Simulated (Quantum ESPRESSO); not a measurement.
## Monolayer T-HfS2: surface electronic structure

Wanted: the bands by layer, the work function or ionisation potential, and valence spectra of monolayer T-HfS2.

Program: Quantum ESPRESSO 7.5. Level of theory: DFT, PBEsol, plane waves, ultrasoft GBRV pseudopotentials, scalar-relativistic, in the first sound run; inputs show where later runs differ. Results are calculated unless marked as measured.

### 1. The starting structure

The cell holds 3 atoms: 2 S and 1 Hf. Cell: a = 3.640 Å, b = 3.640 Å, c = 17.859 Å, α = 90.0°, β = 90.0°, γ = 120.0°. It derives from HfS2. How the cell was made: sheets cut from a layered crystal; 1 sheet. Regions: L1, 1 atom (1 S); L2, 1 atom (1 Hf); L3, 1 atom (1 S). Vacuum lies along c.

### 2. Relaxing the atoms

Levels and vacuum steps follow bond lengths, so the atoms are relaxed first. A dispersion term is on.

Contents of relax.in:

```
&control
  calculation = 'relax'
  prefix = 'pes'
  outdir = './tmp'
  pseudo_dir = './pp'
  tprnfor = .true.
  nstep = 45
  forc_conv_thr = 0.00117
/
&system
  ibrav = 0
  nat = 3
  ntyp = 2
  ecutwfc = 40.0
  ecutrho = 200.0
  occupations = 'smearing'
  nbnd = 20
  smearing = 'fd'
  degauss = 0.00147
  vdw_corr = 'dft-d3'
  dftd3_version = 4
/
&electrons
  conv_thr = 1.8e-08
  mixing_beta = 0.3
  electron_maxstep = 120
  mixing_mode = 'local-TF'
/
&ions
/
ATOMIC_SPECIES
S 32.0600 s_pbesol_v1.4.uspp.F.UPF
Hf 178.4900 hf_pbesol_v1.uspp.F.UPF
CELL_PARAMETERS angstrom
 3.639664180 0.000000000 0.000000000
 -1.819832090 3.152041641 0.000000000
 0.000000000 0.000000000 17.858806214
ATOMIC_POSITIONS crystal
S 0.333333333 0.666666667 0.580039119
Hf 0.000000000 0.000000000 0.500000000
S 0.666666667 0.333333333 0.419960881
K_POINTS automatic
6 6 1 0 0 0
```

The run is started by

```sh
$ OMP_NUM_THREADS=1 mpirun -n 4 pw.x -nk 4 -in relax.in > relax.out
```

Log:

```text
Program PWSCF v.7.5 starts

     This program is part of the open-source Quantum ESPRESSO suite
     for quantum simulation of materials; please cite
         "P. Giannozzi et al., J. Phys.:Condens. Matter 21 395502 (2009);
         "P. Giannozzi et al., J. Phys.:Condens. Matter 29 465901 (2017);
         "P. Giannozzi et al., J. Chem. Phys. 152 154105 (2020);
          URL
     in publications or presentations arising from this work. More details at

     Parallel version (MPI & OpenMP), running on       4 processor cores
     Number of MPI processes:                 4
     Threads/MPI process:                     1

     MPI processes distributed on     1 nodes
     94646 MiB available memory on the printing compute node when the environment starts

     Current dimensions of program PWSCF are:
     Max number of different atomic species (ntypx) = 10
     Max number of k-points (npk) =  40000
     Max angular momentum in pseudopotentials (lmaxx) =  4
     Message from routine setup:
     using ibrav=0 with symmetry is DISCOURAGED, use correct ibrav instead

     K-points division:     npool     =       4
     Subspace diagonalization in iterative solution of the eigenvalue problem:
     a serial algorithm will be used

     G-vector sticks info
     --------------------
     sticks:   dense  smooth     PW     G-vecs:    dense   smooth      PW
     Sum         649     511    163                66079    47145    7821

     Using Slab Decomposition

     bravais-lattice index     =            0
     lattice parameter (alat)  =       6.8780  a.u.
     unit-cell volume          =    1382.6183 (a.u.)^3
     number of atoms/cell      =            3
     number of atomic types    =            2
     number of electrons       =        24.00
     number of Kohn-Sham states=           20
     kinetic-energy cutoff     =      40.0000  Ry
     charge density cutoff     =     200.0000  Ry
     scf convergence threshold =      1.8E-08
     mixing beta               =       0.3000
     number of iterations used =            8  local-TF  mixing
     energy convergence thresh.=      1.0E-04
     force convergence thresh. =      1.2E-03
     Exchange-correlation= SLA  PW   PSX  PSC
                           (   1   4  10   8   0   0   0)
     nstep                     =           45

     celldm(1)=   6.877968  celldm(2)=   0.000000  celldm(3)=   0.000000
     celldm(4)=   0.000000  celldm(5)=   0.000000  celldm(6)=   0.000000

     crystal axes: (cart. coord. in units of alat)
               a(1) = (   1.000000   0.000000   0.000000 )
               a(2) = (  -0.500000   0.866025   0.000000 )
               a(3) = (   0.000000   0.000000   4.906718 )

     reciprocal axes: (cart. coord. in units 2 pi/alat)
               b(1) = (  1.000000  0.577350 -0.000000 )
               b(2) = (  0.000000  1.154701  0.000000 )
               b(3) = (  0.000000 -0.000000  0.203802 )

     PseudoPot. # 1 for S  read from file:
     ./pp/s_pbesol_v1.4.uspp.F.UPF
     Pseudo is Ultrasoft + core correction, Zval =  6.0
     Generated by new atomic code, or converted to UPF format
     Using radial grid of  907 points,  6 beta functions with:
                l(1) =   0
                l(2) =   0
                l(3) =   1
                l(4) =   1
                l(5) =   2
                l(6) =   2
     Q(r) pseudized with  8 coefficients,  rinner =    1.300   1.300   1.300
                                                       1.300   1.300

     PseudoPot. # 2 for Hf read from file:
     ./pp/hf_pbesol_v1.uspp.F.UPF
     Pseudo is Ultrasoft + core correction, Zval = 12.0
     Generated by new atomic code, or converted to UPF format
     Using radial grid of  921 points,  8 beta functions with:
                l(1) =   0
                l(2) =   0
                l(3) =   0
                l(4) =   1
                l(5) =   1
                l(6) =   2
                l(7) =   2
                l(8) =   3
     Q(r) pseudized with  6 coefficients,  rinner =    1.200   1.200   1.200
                                                       1.200   1.200   1.200
                                                       1.200

     atomic species   valence    mass     pseudopotential
     S                 6.00    32.06000     S ( 1.00)
     Hf               12.00   178.49000     Hf( 1.00)

     12 Sym. Ops., with inversion, found

   Cartesian axes

     site n.     atom                  positions (alat units)
         1        S      tau(   1) = (  -0.0000000   0.5773503   2.8460885  )
         2        Hf     tau(   2) = (   0.0000000   0.0000000   2.4533591  )
         3        S      tau(   3) = (   0.5000000   0.2886751   2.0606297  )

     --------------------------------------------
     DFT-D3 Dispersion Correction (3-body terms):
     --------------------------------------------
       Reference C6 values for interpolation:

         atom   Coordination number   C6
         S          0.000           268.01
         S          0.995           261.99
         S          1.990           251.62
         Hf         0.000          2882.48
         Hf         1.925          1560.77
         Hf         3.884           841.95

       Values used:

         atom   Coordination number  R0_AB[au]  C6      C8
         S          3.166            3.128    251.62  12327.26
         Hf         9.076            4.011    841.95 170130.07
         S          3.166            3.128    251.62  12327.26

         Molecular C6 ( Ry / a.u.^6 ) =      3680.30

     number of k points=     7  Fermi-Dirac smearing, width (Ry)=  0.0015
                       cart. coord. in units 2pi/alat
        k(    1) = (   0.0000000   0.0000000   0.0000000), wk =   0.0555556
        k(    2) = (   0.0000000   0.1924501   0.0000000), wk =   0.3333333
        k(    3) = (   0.0000000   0.3849002   0.0000000), wk =   0.3333333
        k(    4) = (   0.0000000  -0.5773503   0.0000000), wk =   0.1666667
        k(    5) = (   0.1666667   0.2886751   0.0000000), wk =   0.3333333
        k(    6) = (   0.1666667   0.4811252   0.0000000), wk =   0.6666667
        k(    7) = (   0.3333333   0.5773503   0.0000000), wk =   0.1111111

     Dense  grid:    66079 G-vectors     FFT dimensions: (  32,  32, 160)

     Smooth grid:    47145 G-vectors     FFT dimensions: (  27,  27, 135)

     Estimated max dynamical RAM per process >     153.85 MB

     Estimated total dynamical RAM >     567.02 MB

     Check: negative core charge=   -0.000015

     Initial potential from superposition of free atoms

     starting charge      21.9999, renormalised to      24.0000

[...]
DFT-D3 Dispersion         =      -0.04026675 Ry

     convergence has been achieved in   9 iterations

[...]
Forces acting on atoms (cartesian axes, Ry/au):

     atom    1 type  1   force =    -0.00000000   -0.00000000   -0.00216723
     atom    2 type  2   force =     0.00000000    0.00000000    0.00000000
     atom    3 type  1   force =    -0.00000000   -0.00000000    0.00216723

     Total force =     0.003065     Total SCF correction =     0.000035
     Energy error            =      2.8E-05 Ry
     Gradient error          =      2.2E-03 Ry/Bohr

     number of scf cycles    =   3
     number of bfgs steps    =   2

     energy             old  =    -206.9457070147 Ry
     energy             new  =    -206.9457345184 Ry

     CASE: energy            _new < energy            _old

     new trust radius        =       0.0074475544 bohr
     new conv_thr            =       0.0000000002 Ry

ATOMIC_POSITIONS (crystal)
S                0.3333333330        0.6666666670        0.5795375742
Hf               0.0000000000        0.0000000000        0.5000000000
S                0.6666666670        0.3333333330        0.4204624258

     XML data file
     NEW-OLD atomic charge density approx. for the potential

     Check: negative core charge=   -0.000015

[...]
per-process dynamical memory:    64.2 Mb

     Self-consistent Calculation

[...]
Threshold (ethr) on eigenvalues was too large:
     Diagonalizing with lowered threshold

[...]
total energy              =    -206.94575330 Ry
[...]
iteration #  4     ecut=    40.00 Ry     beta= 0.30
     Davidson diagonalization with overlap
     ethr =  1.08E-09,  avg # of iterations =  3.4

[...]
total cpu time spent up to now is       34.3 secs

     total energy              =    -206.94575332 Ry
     estimated scf accuracy    <       0.00000016 Ry

     iteration #  5     ecut=    40.00 Ry     beta= 0.30
     Davidson diagonalization with overlap
     ethr =  6.77E-10,  avg # of iterations =  2.0

     negative rho (up, down):  1.107E-01 0.000E+00

     total cpu time spent up to now is       35.2 secs

     total energy              =    -206.94575334 Ry
     estimated scf accuracy    <       0.00000002 Ry

     iteration #  6     ecut=    40.00 Ry     beta= 0.30
     Davidson diagonalization with overlap
     ethr =  8.80E-11,  avg # of iterations =  2.0

     negative rho (up, down):  1.107E-01 0.000E+00

     total cpu time spent up to now is       36.1 secs

     total energy              =    -206.94575333 Ry
     estimated scf accuracy    <       0.00000001 Ry

     iteration #  7     ecut=    40.00 Ry     beta= 0.30
     Davidson diagonalization with overlap
     ethr =  5.85E-11,  avg # of iterations =  2.0

     negative rho (up, down):  1.107E-01 0.000E+00

     total cpu time spent up to now is       37.0 secs

     total energy              =    -206.94575333 Ry
     estimated scf accuracy    <          5.1E-09 Ry

     iteration #  8     ecut=    40.00 Ry     beta= 0.30
     Davidson diagonalization with overlap
     ethr =  2.13E-11,  avg # of iterations =  2.0

     negative rho (up, down):  1.107E-01 0.000E+00

     total cpu time spent up to now is       37.9 secs

     total energy              =    -206.94575333 Ry
     estimated scf accuracy    <          7.8E-09 Ry

     iteration #  9     ecut=    40.00 Ry     beta= 0.30
     Davidson diagonalization with overlap
     ethr =  2.13E-11,  avg # of iterations =  2.0

     negative rho (up, down):  1.107E-01 0.000E+00

     total cpu time spent up to now is       38.9 secs

     total energy              =    -206.94575333 Ry
     estimated scf accuracy    <          5.8E-10 Ry

     iteration # 10     ecut=    40.00 Ry     beta= 0.30
     Davidson diagonalization with overlap
     ethr =  2.42E-12,  avg # of iterations =  1.4

     negative rho (up, down):  1.107E-01 0.000E+00

     total cpu time spent up to now is       39.8 secs

     total energy              =    -206.94575333 Ry
     estimated scf accuracy    <          5.7E-10 Ry

     iteration # 11     ecut=    40.00 Ry     beta= 0.30
     Davidson diagonalization with overlap
     ethr =  2.39E-12,  avg # of iterations =  2.0

     negative rho (up, down):  1.107E-01 0.000E+00

     total cpu time spent up to now is       40.4 secs

     End of self-consistent calculation

          k = 0.0000 0.0000 0.0000 (  5803 PWs)   bands (ev):

[...]
3.6435   3.7780   3.8622   3.8622

          k = 0.0000 0.1925 0.0000 (  5874 PWs)   bands (ev):

[...]
3.6419   3.7397   4.1773   4.4935

          k = 0.0000 0.3849 0.0000 (  5922 PWs)   bands (ev):

[...]
4.0426   4.5262   4.9956   5.6271

          k = 0.0000-0.5774 0.0000 (  5926 PWs)   bands (ev):

   -63.8344 -32.5993 -32.4837 -32.4491 -13.6951 -13.1875  -6.8012  -5.0187
    -4.4396  -4.2535  -3.2444  -3.0863  -0.7050   2.0839   2.0902   4.2411
     4.3747   4.4990   5.5020   6.3418

          k = 0.1667 0.2887 0.0000 (  5891 PWs)   bands (ev):

   -63.8368 -32.5180 -32.4985 -32.4418 -14.0262 -13.4336  -5.4530  -5.4275
    -4.7273  -4.1634  -3.5691  -2.4996   0.3981   0.6823   2.1285   3.0605
     3.6021   4.5155   5.0796   5.5419

          k = 0.1667 0.4811 0.0000 (  5918 PWs)   bands (ev):

   -63.8344 -32.5741 -32.4844 -32.4743 -13.5777 -13.3231  -6.3048  -5.3215
    -4.4872  -4.1394  -3.9452  -3.1740   0.1726   1.5304   2.0518   3.5256
     4.8488   5.2267   5.7893   6.1363

          k = 0.3333 0.5774 0.0000 (  5907 PWs)   bands (ev):

   -63.8336 -32.5393 -32.5393 -32.4793 -13.3518 -13.3518  -5.7853  -5.4688
    -5.4688  -3.8135  -3.8135  -3.7442   0.6973   1.6646   1.6646   3.9686
     3.9686   6.0320   7.1917   7.1951

     the Fermi energy is    -1.5344 ev

!    total energy              =    -206.94575333 Ry
     estimated scf accuracy    <          4.5E-11 Ry
     smearing contrib. (-TS)   =      -0.00000000 Ry
     internal energy E=F+TS    =    -206.94575333 Ry

     The total energy is F=E-TS. E is the sum of the following terms:
     one-electron contribution =    -627.20888124 Ry
     hartree contribution      =     313.42022099 Ry
     xc contribution           =     -92.00640264 Ry
     ewald contribution        =     198.88959788 Ry
     DFT-D3 Dispersion         =      -0.04028833 Ry

     convergence has been achieved in  11 iterations

     negative rho (up, down):  1.107E-01 0.000E+00

     Forces acting on atoms (cartesian axes, Ry/au):

     atom    1 type  1   force =     0.00000000   -0.00000000   -0.00035597
     atom    2 type  2   force =     0.00000000    0.00000000    0.00000000
     atom    3 type  1   force =    -0.00000000   -0.00000000    0.00035597

     Total force =     0.000503     Total SCF correction =     0.000014
     Energy error            =      1.9E-05 Ry
     Gradient error          =      3.6E-04 Ry/Bohr

     bfgs converged in   4 scf cycles and   3 bfgs steps
     (criteria: energy <  1.0E-04 Ry, force <  1.2E-03 Ry/Bohr)

     End of BFGS Geometry Optimization

     Final energy             =    -206.9457533289 Ry

     File ./tmp/pes.bfgs deleted, as requested
Begin final coordinates

ATOMIC_POSITIONS (crystal)
S                0.3333333330        0.6666666670        0.5795375742
Hf               0.0000000000        0.0000000000        0.5000000000
S                0.6666666670        0.3333333330        0.4204624258
End final coordinates

     XML data file, charge density, pseudopotentials, collected wavefunctions

     Called by init_run:

     Called by electrons:

     Called by c_bands:

     Called by *egterg:

     Called by h_psi:
                                        0.00s GPU  (     320 calls)

     General routines

     Parallel routines

=------------------------------------------------------------------------------=
   JOB DONE.
=------------------------------------------------------------------------------=
```

Elapsed: 41 s, on 4 MPI ranks of Arm Neoverse V2, shared host.

Relaxation path:

| step | energy less that of the first step (eV) | largest force (eV/Å) |
| --- | --- | --- |
| 1 | 0.0000 | 0.1161 |
| 2 | -0.0005 | 0.0868 |
| 3 | -0.0009 | 0.0557 |
| 4 | -0.0011 | 0.0092 |

The relaxed structure:

```xyz
3
Lattice="3.6397 0.0000 0.0000 -1.8198 3.1520 0.0000 0.0000 0.0000 17.8588" Properties=species:S:1:pos:R:3
S     0.0000    2.1014   10.3498
Hf    0.0000    0.0000    8.9294
S     1.8198    1.0507    7.5090
```

A gap read on the k-mesh alone can miss the band edges.

This step gave:

```yaml
free_energy: -2815.6404 eV
fermi_energy: -1.534 eV
gap_on_the_k_mesh: 1.300 eV
```

The relaxation ends 0.4 meV an atom lower, with a largest force of 0.0092 eV/Å.

[end of part 1 of 6]

[Logs are printed without paths, hosts, clocks, repeated set-up lines and the standing remarks that a program may print on its own settings, such as how far it seeks lower states.]

[Hosts, paths, dates, database ids (printed as entryN), source tags and the programs' standing remarks are cut or masked in the printed files.]

[Maps of the electrostatic potential energy from the unnamed code leave out the sawtooth potential of an applied field or a dipole correction, so their vacuum need not be flat; work functions include it.]
